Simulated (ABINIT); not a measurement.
# K2Se (Fm-3m): G0W0 with ABINIT, start to end, part 2 of 2

Aim: the G0W0 gap of K2Se (Fm-3m) on LDA, step by step.

ABINIT 10.8.3; LDA and many-body steps on it, plane waves. Known limits of the many-body steps: not at the basis limit; exchange with frozen shells missing; no spin-orbit coupling; coarse k mesh.

So far. Step 2 (Ground state): The gap is indirect, with the least direct gap 0.14 eV higher. Step 3 (Empty states on the mesh, 2×2×2 mesh, 78 bands): On this mesh the gap is 1.896 eV.

### Step 4. Screening, 2×2×2 mesh, 72 bands, screening to 98 eV

The RPA dielectric matrix is built and inverted for each q.

This step: RPA screening on LDA, plane waves, norm-conserving pseudopotentials.

File run.abi:

```
acell 3*1.0 Angstrom
rprim 
  -0.000000000000 3.838000000000 3.838000000000
  3.838000000000 -0.000000000000 3.838000000000
  3.838000000000 3.838000000000 -0.000000000000
ntypat 2
znucl 19 34
natom 3
typat 1 1 2
xred 
  0.250000000000 0.250000000000 0.250000000000
  0.750000000000 0.750000000000 0.750000000000
  0.000000000000 0.000000000000 0.000000000000
pp_dirpath "pseudos"
pseudos "K.upf, Se.upf"
ecut 39
ngkpt 2 2 2
nshiftk 1
shiftk 0 0 0
kptopt 1
chksymbreak 0
istwfk *1
occopt 1
irdwfk 1
optdriver 3
nband 72
ecuteps 3.6
inclvkb 2
awtr 1
symchi 1
indata_prefix "in"
outdata_prefix "out"
tmpdata_prefix "tmp"
```

Run with:

```sh
$ OMP_NUM_THREADS=1 mpirun -n 4 abinit run.abi > log
```

Numbers of over 12 decimals in the logs are rounded to 6 here.

Log:

```text
.Version 10.8.3 of ABINIT. v10.8.2 released Aug 2026.

 Symmetries : space group Fm -3 m (#225); Bravais cF (face-center cubic)
[... echo of the input left out ...]
== DATASET  1 ==================================================================
-   mpi_nproc: 4, omp_nthreads: 1 (-1 if OMP is not activated)

--- !DatasetInfo
iteration_state: {dtset: 1, }
dimensions: {natom: 3, nkpt: 3, mband: 72, nsppol: 1, nspinor: 1, nspden: 1, mpw: 8904, }
cutoff_energies: {ecut:  39.0, pawecutdg:  -1.0, }
electrons: {nelect:   3.40000000E+01, charge:   0.00000000E+00, occopt:   1.00000000E+00, tsmear:   1.00000000E-02, }

 SCREENING: Calculation of the susceptibility and dielectric matrices

 Based on a program developped by R.W. Godby, V. Olevano, G. Onida, and L. Reining.
 Incorporated in ABINIT by V. Olevano, G.-M. Rignanese, and M. Torrent.
.Using double precision arithmetic ; gwpc =  8

[... cell and pseudopotentials left out ...]
--------------------------------------------------------------------------------

 ==== K-mesh for the wavefunctions ====
 Number of points in the irreducible wedge :     3
[... list of points left out ...]
 Together with 48 symmetry operations and time-reversal symmetry
 yields     8 points in the full Brillouin Zone.

 ==== Q-mesh for the screening function ====
 Number of points in the irreducible wedge :     3
[... list of points left out ...]
 Together with 48 symmetry operations and time-reversal symmetry
 yields     8 points in the full Brillouin Zone.

 setmesh: FFT mesh size selected  =    40x   40x   40
          total number of points  =        64000

 vcoul_init : cutoff-mode = AUXILIARY_FUNCTION
 q-points for optical limit:   1
     1)      0.000010    0.000020    0.000030

- screening: taking advantage of time-reversal symmetry
- Maximum band index for partially occupied states nbvw = 17
- Remaining bands to be divided among processors   nbcw = 55
- Number of bands treated by each node ~13

 Number of electrons calculated from density =   34.0000; Expected =   34.0000
 average of density, n =  0.044559
 r_s =    1.7498
 omega_plasma =   20.3622 [eV]

 calculating chi0 at frequencies [eV] :
  1    0.000000E+00    0.000000E+00
  2    0.000000E+00    2.036218E+01

--------------------------------------------------------------------------------
  q-point number  1        q = ( 0.000000, 0.000000, 0.000000) [r.l.u.]
--------------------------------------------------------------------------------
[... chi0 elements left out ...]
 For q-point:  0.000010 0.000020 0.000030
  dielectric constant =   4.7403
  dielectric constant without local fields =   5.7829

  Average fulfillment of the sum rule on Im[epsilon] for q-point    1 :     42.75  [%]
[... wings left out ...]
  q-point number  2        q = ( 0.500000, 0.000000, 0.000000) [r.l.u.]
--------------------------------------------------------------------------------
[... chi0 elements left out ...]
  Average fulfillment of the sum rule on Im[epsilon] for q-point    2 :     49.01  [%]

 [... 1 further q-points ...]
```

This step gave:

| Item | Value |
| --- | --- |
| ε∞ with local fields, on this mesh, along the program's q direction | 4.740 |
| the same without local fields | 5.783 |
| plasma frequency | 20.36 eV |
| plane waves in the screening matrix | 259 |

Local fields lower ε∞ by 18 %. On a Γ-centred mesh this coarse the value itself is usually too large, while a short band sum pulls it down.

### Step 5. Self-energy, 2×2×2 mesh, 72 bands, screening to 98 eV

The self-energy is evaluated for the states that the input lists, and the levels follow from it, in one-shot runs by the linearised quasiparticle equation.

This step: G0W0 on LDA, plane waves, norm-conserving pseudopotentials.

run.abi, as its differences from that of step 4:

```diff
@@ -24,8 +24,17 @@
 irdwfk 1
-optdriver 3
+optdriver 4
 nband 72
+gwcalctyp 0
+ecutsigx 39
+symsigma 1
+nkptgw 2
+kptgw 
+  0.5000000000 0.5000000000 0.0000000000
+  0.0000000000 0.0000000000 0.0000000000
+bdgw 
+  16 19
+  15 20
 ecuteps 3.6
-inclvkb 2
-awtr 1
-symchi 1
+irdscr 1
+ppmodel 1
 indata_prefix "in"
```

Log:

```text
.Version 10.8.3 of ABINIT. v10.8.2 released Aug 2026.

 Symmetries : space group Fm -3 m (#225); Bravais cF (face-center cubic)
[... echo of the input left out ...]
== DATASET  1 ==================================================================
-   mpi_nproc: 4, omp_nthreads: 1 (-1 if OMP is not activated)

--- !DatasetInfo
iteration_state: {dtset: 1, }
dimensions: {natom: 3, nkpt: 3, mband: 72, nsppol: 1, nspinor: 1, nspden: 1, mpw: 8904, }
cutoff_energies: {ecut:  39.0, pawecutdg:  -1.0, }
electrons: {nelect:   3.40000000E+01, charge:   0.00000000E+00, occopt:   1.00000000E+00, tsmear:   1.00000000E-02, }

 SIGMA: Calculation of the GW corrections

 Based on a program developped by R.W. Godby, V. Olevano, G. Onida, and L. Reining.
 Incorporated in ABINIT by V. Olevano, G.-M. Rignanese, and M. Torrent.
.Using double precision arithmetic ; gwpc =  8

[... cell and pseudopotentials left out ...]
--------------------------------------------------------------------------------

 ==== K-mesh for the wavefunctions ====
 Number of points in the irreducible wedge :     3
[... list of points left out ...]
 Together with 48 symmetry operations and time-reversal symmetry
 yields     8 points in the full Brillouin Zone.

 ==== Q-mesh for screening function ====
 Number of points in the irreducible wedge :     3
[... list of points left out ...]
 Together with 48 symmetry operations and time-reversal symmetry
 yields     8 points in the full Brillouin Zone.

 vcoul_init : cutoff-mode = AUXILIARY_FUNCTION
 q-points for optical limit:   1
     1)      0.000010    0.000020    0.000030
 setmesh: FFT mesh size selected  =    60x   60x   60
          total number of points  =       216000

 Number of electrons calculated from density =   34.0000; Expected =   34.0000
 average of density, n =  0.044559
 r_s =    1.7498
 omega_plasma =   20.3622 [eV]

 === KS Band Gaps ===
  >>>> For spin  1
   Minimum direct gap =   2.0374 [eV], located at k-point      :   0.0000  0.0000  0.0000
   Fundamental gap    =   1.8957 [eV], Top of valence bands at :   0.5000  0.5000  0.0000
                                       Bottom of conduction at :   0.0000  0.0000  0.0000
 SIGMA fundamental parameters:
 PLASMON POLE MODEL  1
 number of plane-waves for SigmaX                 8801
 number of plane-waves for SigmaC and W            259
 number of plane-waves for wavefunctions          8801
 number of bands                                    72
 number of independent spin polarizations            1
 number of spinorial components                      1
 number of k-points in IBZ                           3
 number of q-points in IBZ                           3
 number of symmetry operations                      48
 number of k-points in BZ                            8
 number of q-points in BZ                            8
 number of frequencies for dSigma/dE                 9
 frequency step for dSigma/dE [eV]                0.25
 number of omega for Sigma on real axis              0
 max omega for Sigma on real axis  [eV]           0.00
 zcut for avoiding poles [eV]                     0.10

 EPSILON^-1 parameters (SCR file):
 dimension of the eps^-1 matrix on file            259
 dimension of the eps^-1 matrix used               259
 number of plane-waves for wavefunctions          8801
 number of bands                                    72
 number of q-points in IBZ                           3
 number of frequencies                               2
 number of real frequencies                          1
 number of imag frequencies                          1

 matrix elements of self-energy operator (all in [eV])

 Perturbative Calculation

--- !SelfEnergy_ee
iteration_state: {dtset: 1, }
kpoint     : [   0.500,    0.500,    0.000, ]
spin       : 1
KS_gap     :    3.187
QP_gap     :    4.802
Delta_QP_KS:    1.615
data: !SigmaeeData |
     Band     E0 <VxcDFT>   SigX SigC(E0)      Z dSigC/dE  Sig(E)    E-E0       E
       16   1.085 -12.447 -15.645   2.171   0.791  -0.264 -13.260  -0.813   0.272
       17   1.085 -12.447 -15.645   2.171   0.791  -0.264 -13.260  -0.813   0.272
       18   4.273  -6.126  -2.385  -2.780   0.834  -0.199  -5.324   0.802   5.074
       19   5.826  -8.409  -3.549  -2.983   0.827  -0.210  -6.857   1.552   7.378

--- !SelfEnergy_ee
iteration_state: {dtset: 1, }
kpoint     : [   0.000,    0.000,    0.000, ]
spin       : 1
KS_gap     :    2.037
QP_gap     :    3.666
Delta_QP_KS:    1.628
data: !SigmaeeData |
     Band     E0 <VxcDFT>   SigX SigC(E0)      Z dSigC/dE  Sig(E)    E-E0       E
       15   0.944 -12.117 -15.231   2.144   0.792  -0.263 -12.885  -0.768   0.176
       16   0.944 -12.117 -15.231   2.144   0.792  -0.263 -12.885  -0.768   0.176
       17   0.944 -12.117 -15.231   2.144   0.792  -0.263 -12.885  -0.768   0.176
       18   2.981  -7.035  -3.243  -2.758   0.832  -0.201  -6.174   0.861   3.842
       19   6.243  -8.940  -3.789  -2.947   0.825  -0.212  -7.121   1.818   8.061
       20   6.243  -8.940  -3.789  -2.947   0.825  -0.212  -7.121   1.818   8.061

== END DATASET(S) ==============================================================
================================================================================

 -outvars: echo values of variables after computation  --------
           etotal      0.0000000000E+00
            nband          72
             nkpt           3
          spgroup         225
 [... the other variables as echoed above ...]

 Calculation completed.
```

Numbers from this step:

```yaml
g0w0_gap_on_the_points_computed: 3.570 eV
starting_gap_on_the_mesh: 1.896 eV
k_of_the_valence_top: 0.5, 0.5, 0
k_of_the_conduction_bottom: 0, 0, 0
z_at_the_valence_top: 0.791
z_at_the_conduction_bottom: 0.832
least_direct_g0w0_gap_on_the_computed_points: 3.666 eV
```

The gap on the mesh goes from 1.90 eV to 3.57 eV, a correction of +1.67 eV.

Limits: finite bands, cutoff and mesh; exchange with frozen shells missing; no spin-orbit coupling; coarse k mesh. v1 is the top filled band, c1 the lowest empty one. Levels before and after the correction, in eV, zero at the valence-band top of each column:

|  | conduction bottom | valence top |
| --- | --- | --- |
| Kohn-Sham | 1.90 | 0.00 |
| G0W0 | 3.57 | 0.00 |

|  | level | energy (eV) |
| --- | --- | --- |
| Kohn-Sham | (0.5 0.5 0) v2-v1 | 0.000 |
| Kohn-Sham | (0.5 0.5 0) c1 | 3.187 |
| Kohn-Sham | (0.5 0.5 0) c2 | 4.740 |
| Kohn-Sham | Γ v3-v1 | -0.142 |
| Kohn-Sham | Γ c1 | 1.896 |
| Kohn-Sham | Γ c2-c3 | 5.158 |
| G0W0 | (0.5 0.5 0) v2-v1 | 0.000 |
| G0W0 | (0.5 0.5 0) c1 | 4.802 |
| G0W0 | (0.5 0.5 0) c2 | 7.106 |
| G0W0 | Γ v3-v1 | -0.096 |
| G0W0 | Γ c1 | 3.570 |
| G0W0 | Γ c2-c3 | 7.789 |

### Step 7. Outcome

| Quantity | Value |
| --- | --- |
| LDA gap | 1.90 eV, indirect |
| G0W0 gap on the mesh | 3.57 eV |
| GW settings | 2×2×2 mesh, 72 bands, screening to 98 eV, Godby-Needs plasmon pole |
| known limits | not at the basis limit; exchange with frozen shells missing; no spin-orbit coupling; coarse k mesh |

G0W0 moves the gap on the mesh from 1.90 eV to 3.57 eV (+1.67 eV), with Z of 0.79 and 0.83 at the edges. Local fields lower the RPA ε∞ on this mesh from 5.78 to 4.74; a Γ-centred mesh this coarse tends to raise both, most where the direct gap is narrow, while a short band sum lowers them. Only 2 of the mesh's irreducible points were corrected, so a valley elsewhere could overtake. The dearest step here is «ground state». Bands and cutoff are finite, so the gap is not at the basis limit. The miss can reach some tenths of an eV and take either sign; the mesh is an error of its own. In the G0W0 run levels were corrected at 2 k points alone, so a gap called «on the mesh» is the least over those, and an edge elsewhere would be missed. The 2×2×2 mesh is coarse for this cell, which bears on the long-range parts of exchange and screening. The norm-conserving file of at least one element keeps a d shell over frozen s and p shells of the same row. Exchange with those shells is missing from the self-energy, an error of 0.3 to 0.9 eV in cases checked, whose sign depends on which edge lies on those atoms. The many-body steps are scalar-relativistic: spin-orbit coupling is not in them.

[Paths, hosts, dates, memory and timing lines, banners, echoed tables and standing remarks are left out of the program output.]

[Logs are printed without paths, hosts, clocks, repeated set-up lines and the standing remarks that a program may print on its own settings, such as how far it seeks lower states.]

[Runs of the session that timed out or met a known fault of the program may be left out.]

[Hosts, paths, dates, database ids (printed as entryN), source tags and the programs' standing remarks are cut or masked in the printed files.]

[G0W0 gaps are taken among the corrected bands and points alone; a level outside them can change the order at an edge.]

[Where the unnamed code stands beside ABINIT at settings called matched, ABINIT's density can come from a denser mesh and the files from another edition; pairs whose starting gaps differed by over 0.03 eV were left out, so agreement reads better than it is.]
